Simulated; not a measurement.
**LiF (Fm-3m):V_Li-H2, thermodynamic levels from a 54-atom cell**

Charge states of V_Li-H2 in LiF (Fm-3m), set against the band edges. Model: a cell of 54 host atoms with 1 Li taken out and 2 H put in.

Calculated with an electronic-structure code; place-levels on PBEsol runs: charge-transition levels and formation energies with image-charge correction and potential alignment at the atomic sites; PAW set soft_1.

### 1. The structure

The cell holds 55 atoms: 26 Li, 27 F and 2 H. Its edges and angles: a = 8.499 Å, b = 8.499 Å, c = 8.499 Å, α = 60.0°, β = 60.0°, γ = 60.0°. It derives from LiF (space group Fm-3m). Nearest the centre at fractional (0.667, 0.667, 0.333): H54 at 1.02 Å, H55 at 1.02 Å, F28 at 2.00 Å, F32 at 2.00 Å, F44 at 2.00 Å, F34 at 2.00 Å, F46 at 2.00 Å, F50 at 2.00 Å.

Screening for the image-charge correction: ε∞ = 2.09, ε0 = 9.46, from a response run on this crystal (DFPT, PBEsol) at that run's own cell.

The cell's shortest repeat is 8.5 Å.

### 2. Charge states

Levels follow from differences of total energies between charge states, each relaxed by itself.

Random displacements of about 0.05 Å break the site symmetry at the start, so that the relaxation can reach a distorted minimum if there is one. Forces are taken at one point at (¼, ¼, ¼). The cell holds 1 electron fewer than the neutral one, with a uniform background that keeps it neutral on the whole.

The sampling was tested on the host first: at the k-points planned (1x1x1 shifted 0.25 0.25 0.25) its energy lies 0.006 eV an atom from the dense-mesh value, under the bound of 0.02 eV set for this test; that bounds the host's error, not the defect's.

One of the inputs; charge, spin and start change from state to state.

File qp1.relax/input.yaml:

```yaml
crystal:
  lattice:
    - [0.0, 6.00988155, 6.00988155]
    - [6.00988155, 0.0, 6.00988155]
    - [6.00988155, 6.00988155, 0.0]
  atoms:
    - { symbol: Li, position: [0.0, 0.0, 0.0] }
    - { symbol: F, position: [0.16666667, 0.16666667, 0.16666667] }
[... 6 atom lines left out ...]
    - { symbol: Li, position: [0.0, 0.33333333, 0.33333333] }
[... 3 atom lines left out ...]
    - { symbol: Li, position: [0.0, 0.66666667, 0.0] }
[... 1 atom line left out ...]
    - { symbol: Li, position: [0.0, 0.66666667, 0.33333333] }
[... 5 atom lines left out ...]
    - { symbol: Li, position: [0.33333333, 0.0, 0.33333333] }
[... 6 atom lines left out ...]
    - { symbol: F, position: [0.5, 0.5, 0.5] }
[... 3 atom lines left out ...]
    - { symbol: F, position: [0.5, 0.83333333, 0.16666667] }
    - { symbol: Li, position: [0.33333333, 0.66666667, 0.33333333] }
    - { symbol: F, position: [0.5, 0.83333333, 0.5] }
    - { symbol: Li, position: [0.33333333, 0.66666667, 0.66666667] }
[... 1 atom line left out ...]
    - { symbol: Li, position: [0.66666667, 0.0, 0.0] }
[... 1 atom line left out ...]
    - { symbol: Li, position: [0.66666667, 0.0, 0.33333333] }
[... 4 atom lines left out ...]
    - { symbol: F, position: [0.83333333, 0.5, 0.16666667] }
    - { symbol: Li, position: [0.66666667, 0.33333333, 0.33333333] }
    - { symbol: F, position: [0.83333333, 0.5, 0.5] }
    - { symbol: Li, position: [0.66666667, 0.33333333, 0.66666667] }
[... 1 atom line left out ...]
    - { symbol: Li, position: [0.66666667, 0.66666667, 0.0] }
    - { symbol: F, position: [0.83333333, 0.83333333, 0.16666667] }
[... 1 atom line left out ...]
    - { symbol: Li, position: [0.66666667, 0.66666667, 0.66666667] }
[... 1 atom line left out ...]
    - { symbol: H, position: [0.581631, 0.581631, 0.418369] }
    - { symbol: H, position: [0.581631, 0.751703, 0.248297] }
  host:
    repeats: [3, 3, 3]
    atoms:
      - { symbol: Li, position: [0.0, 0.0, 0.0] }
      - { symbol: F, position: [0.5, 0.5, 0.5] }
total_charge: 1
basis:
  ecutwfc: 420
  xc_grid: 2
hamiltonian:
  xc: pbesol
  pseudopotentials: { kind: paw, paw: { folder: soft_1 }, xc_functional: pbe }
kpoints:
  mp_grid: { grid: [1, 1, 1], shift: [0.25, 0.25, 0.25] }
scf:
  occupations: { method: fixed }
  max_iter: 100
output:
  forces: true
  charged_corrections:
    epsilon: 2.09
    static_epsilon: 9.46
    defect_position: [0.666667, 0.666667, 0.333333]
relax:
  f_tol: 0.02
  max_steps: 80
  random_displacement: { amplitude: 0.05, seed: 6518 }
checkpoint:
  write: "../qp1.relax.run"
  compress: false
  write_wavefunctions: true
  write_every: 100000
```

Launch:

```sh
$ dft run input.yaml --threads 4 --pin off --max-ram 7536MiB --backend cpu --events-out ev --progress --plain --runs-dir out
```

The relaxed structure is kept and the sampling changed to a 2×2×2 shifted mesh.

The run of this state that the levels use, under PBEsol:

File qp1.point/input.yaml:

```yaml
crystal:
  checkpoint: "../qp1.relax.run"
  host: checkpoint
total_charge: 1
basis:
  ecutwfc: 420
  xc_grid: 2
hamiltonian:
  xc: pbesol
  pseudopotentials: { kind: paw, paw: { folder: soft_1 }, xc_functional: pbe }
kpoints:
  mp_grid: { grid: [2, 2, 2], shift: [0.5, 0.5, 0.5] }
scf:
  occupations: { method: fermi_dirac, width: 0.01 }
  max_iter: 100
output:
  forces: true
  eigenvalues: true
  charged_corrections:
    epsilon: 2.09
    static_epsilon: 9.46
    defect_position: [0.666667, 0.666667, 0.333333]
  eigenstates: { localisation: true }
  populations: true
  band_densities: [{ bands: [v1, v1] }, { bands: [c1, c1] }]
  write_density: true
  write_potential: true
  volumetric_format: npy
  elf: true
checkpoint:
  read: "../qp1.relax.run"
  write: "../qp1.point.run"
  compress: false
  write_wavefunctions: false
  write_every: 100000
```

Relaxations under PBEsol at one point at (¼, ¼, ¼); times on 4 threads of Arm Neoverse V1, shared host:

| charge | moment (μB) | occupations | outcome | steps | largest displacement against the far atoms (Å) | time |
| --- | --- | --- | --- | --- | --- | --- |
| 0 | 1 | fixed | converged | 13 | 1.12 | 85 s |
| +1 | 0 | fixed | converged | 8 | 0.84 | 27 s |
| +1 | 2 | fixed | converged | 26 | 1.13 | 5.2 min |
| +2 | 1 | fixed | converged | 7 | 0.83 | 88 s |

Single points under PBEsol at a 2×2×2 shifted mesh; times on 4 threads of Arm Neoverse V1, shared host:

| charge | moment (μB) | occupations | outcome | time |
| --- | --- | --- | --- | --- |
| 0 | 1 | fermi-dirac | converged | 62 s |
| +1 | 0 | fermi-dirac | converged | 31 s |
| +1 | 2 | fermi-dirac | converged | 78 s |
| +2 | 1 | fermi-dirac | converged | 87 s |

Distances (Å) from the ideal centre to the nearest atoms after relaxation with PBEsol:

| charge | moment (μB) | 1. | 2. | 3. | 4. | 5. | 6. |
| --- | --- | --- | --- | --- | --- | --- | --- |
| 0 | 1 | H 0.45 | H 0.58 | F 1.84 | F 1.89 | F 2.12 | F 2.14 |
| +1 | 0 | H 1.14 | H 1.14 | F 1.75 | F 1.75 | F 1.78 | F 1.78 |
| +1 | 2 | H 0.47 | H 0.57 | F 1.84 | F 1.85 | F 2.13 | F 2.15 |
| +2 | 1 | H 1.13 | H 1.14 | F 1.74 | F 1.75 | F 1.78 | F 1.78 |

### 3. place-levels, PBEsol

A charged cell interacts with its images and the background, and its potential has another zero than the host's. place-levels removes the first by a point-charge model, screened by the static dielectric constant since the ions have relaxed around the charge, and the second by comparing potentials at atoms far from the defect.

The host is a run of the defect-free crystal in the same cutoffs, grids and k-points, so that basis and sampling errors cancel in part in the differences. The host is run in a cell of 2 atoms on a matching mesh. Its band edges are searched through the zone by a band path, so the gap is smaller than, or equal to, that on the mesh. Chemical potentials are energies per atom of Li (bcc) and H (H2 molecule), run with the same functional and cutoff.

File levels.point.yaml:

```yaml
host:
  run: host.point.run
states: [q0_M1.point.run, qp1.point.run, qp1_M2.point.run, qp2_M1.point.run]
geometry_from:
  q0_M1.point.run: q0_M1.relax.run
  qp1.point.run: qp1.relax.run
  qp1_M2.point.run: qp1_M2.relax.run
  qp2_M1.point.run: qp2_M1.relax.run
chemical_potentials:
  Li:
    energy: -202.997011
    dataset: <sha256 of the dataset>
  H:
    energy: -15.609228
    dataset: "<sha256 of the dataset>"
epsilon: 2.09
static_epsilon: 9.46
vertical:
  - { from: qp1.point.run, to: qp1.point_neutral.run }
  - { from: qp1_M2.point.run, to: qp1_M2.point_neutral.run }
  - { from: qp2_M1.point.run, to: qp2_M1.point_neutral.run }
```

Launch:

```sh
$ dft place-levels levels.point.yaml -- --threads 4 --pin off --max-ram 7536MiB
```

Numbers of over 12 decimals in the logs are rounded to 6 here.

What it wrote:

```text
[... repeated set-up lines and file paths are left out, and long positions are rounded to six places ...]
(+2/+1) 0.000 eV above the valence edge (-0.536 eV without the band-filling correction), 9.057 eV under the conduction edge
(+1/0) 5.709 eV above the valence edge, 3.348 eV under the conduction edge
formation energy of charge +2: +0.134 eV with the Fermi level at the valence edge
formation energy of charge +1: +0.134 eV with the Fermi level at the valence edge
formation energy of charge 0: +5.843 eV with the Fermi level at the valence edge
vertical +1 to 0: no energy, since no alignment is typed
  the change from vertical[0].from (qp1.point.run) to vertical[0].to (qp1.point_neutral.run): by its potential at epsilon 2.09 it stands at 0.663 0.666 0.333, with an rms radius of about 3.2 Å (2.0 1.7 1.7 Å across the planes of the cell's vectors); [...]
vertical +1 to 0: no energy, since no alignment is typed
  the change from vertical[1].from (qp1_M2.point.run) to vertical[1].to (qp1_M2.point_neutral.run): by its potential at epsilon 2.09 it stands at 0.131 0.164 0.322, with an rms radius of about 4.8 Å (3.0 3.0 2.3 Å across the planes of the cell's vectors); [...]
vertical +2 to 0: no energy, since no alignment is typed
  the change from vertical[2].from (qp2_M1.point.run) to vertical[2].to (qp2_M1.point_neutral.run): by its potential at epsilon 2.09 it stands at 0.658 0.666 0.334, with an rms radius of about 3.9 Å (2.6 2.1 2.1 Å across the planes of the cell's vectors); [...]
  edges by pbesol, gap 9.057 eV; the host is sampled to repeats of 17.00 Å
  the defect's cells are sampled to repeats of 17.00 Å, like sampling
  charge +2: -27006.6995 eV with its correction of +0.674 eV, at epsilon 9.46, aligned at sites: -0.2434 eV, mean over 21 atomic sites at or beyond 4.25 Å from the defect at [0.6667, 0.6667, 0.3333], with +0.000000 for the charge's moments and without [...]
  states[3] (qp2_M1.point.run): levels filled in part (TS 0.006 eV): its energy is of no whole electron's
  charge +1: -27006.2385 eV with its correction of +0.208 eV, at epsilon 9.46, aligned at sites: -0.0822 eV, mean over 21 atomic sites at or beyond 4.25 Å from the defect at [0.6667, 0.6667, 0.3333], with +0.000000 for the charge's moments and without [...]
  charge 0: +0.000 eV for its dipole among its images, +0.000 omitted
  charge +1: states[2] (qp1_M2.point.run) stands 5.853 eV higher, with a moment of 2.00 μB against 0.00
  states[2] (qp1_M2.point.run): levels filled in part (TS 0.008 eV): its energy is of no whole electron's
  of states[3] (qp2_M1.point.run): it parts from the run at its places by a charge that spreads by about 2.6 Å along one vector (1.2 Å or more is wide), by its potential at epsilon 2.09, taken for that of held ions (one typed too small widens it), where the [...]
  of states[1] (qp1.point.run): it parts from the run at its places by a charge that spreads by about 2 Å along one vector (1.2 Å or more is wide), by its potential at epsilon 2.09, taken for that of held ions (one typed too small widens it), where the cell [...]
  of states[0] (q0_M1.point.run): its alignment with the host at atomic sites is doubtful: the cell is too small to show whether the defect's potential has decayed: take a larger one
  of states[2] (qp1_M2.point.run): it parts from the run at its places by a charge that spreads by about 3 Å along one vector (1.2 Å or more is wide), by its potential at epsilon 2.09, taken for that of held ions (one typed too small widens it), where the [...]
  of vertical[0].from (qp1.point.run): it parts from the run at its places by a charge that spreads by about 2 Å along one vector (1.2 Å or more is wide), by its potential at epsilon 2.09, taken for that of held ions (one typed too small widens it), where the [...]
  of vertical[0].to (qp1.point_neutral.run): its moments are held at its close (magnetization.spin_locking), by a field of 0.134 eV a Bohr magneton, and its energy and levels are of the state that this holds: a run that lets them go can end lower
  vertical[1].from (qp1_M2.point.run): levels filled in part (TS 0.008 eV): its energy is of no whole electron's
  of vertical[1].from (qp1_M2.point.run): its moments are held at its close (magnetization.spin_locking), by a field of 1.352 eV a Bohr magneton, and its energy and levels are of the state that this holds: a run that lets them go can end lower; [...]
  vertical[2].from (qp2_M1.point.run): levels filled in part (TS 0.006 eV): its energy is of no whole electron's
  of vertical[2].from (qp2_M1.point.run): it parts from the run at its places by a charge that spreads by about 2.6 Å along one vector (1.2 Å or more is wide), by its potential at epsilon 2.09, taken for that of held ions (one typed too small widens it), [...]
  of vertical[2].to (qp2_M1.point_neutral.run): its moments are held at its close (magnetization.spin_locking), by a field of 0.127 eV a Bohr magneton, and its energy and levels are of the state that this holds: a run that lets them go can end lower
```

It took 0.48 s on 4 threads of Arm Neoverse V1, shared host.

[end of part 1 of 2]

[Logs are printed without paths, hosts, clocks, repeated set-up lines and the standing remarks that a program may print on its own settings, such as how far it seeks lower states.]

[Hosts, paths, dates, database ids (printed as entryN), source tags and the programs' standing remarks are cut or masked in the printed files.]

[Where a table of states has a column of steps, it counts the stored structures, which are thinned; the runs took as many ionic steps or more.]

[A defect's name tells the site on which it was built; relaxed atoms can leave that site.]

[For some hosts the program warned that the k-mesh of the response run may be too coarse for force constants and the static dielectric constant; such warnings are not shown here.]
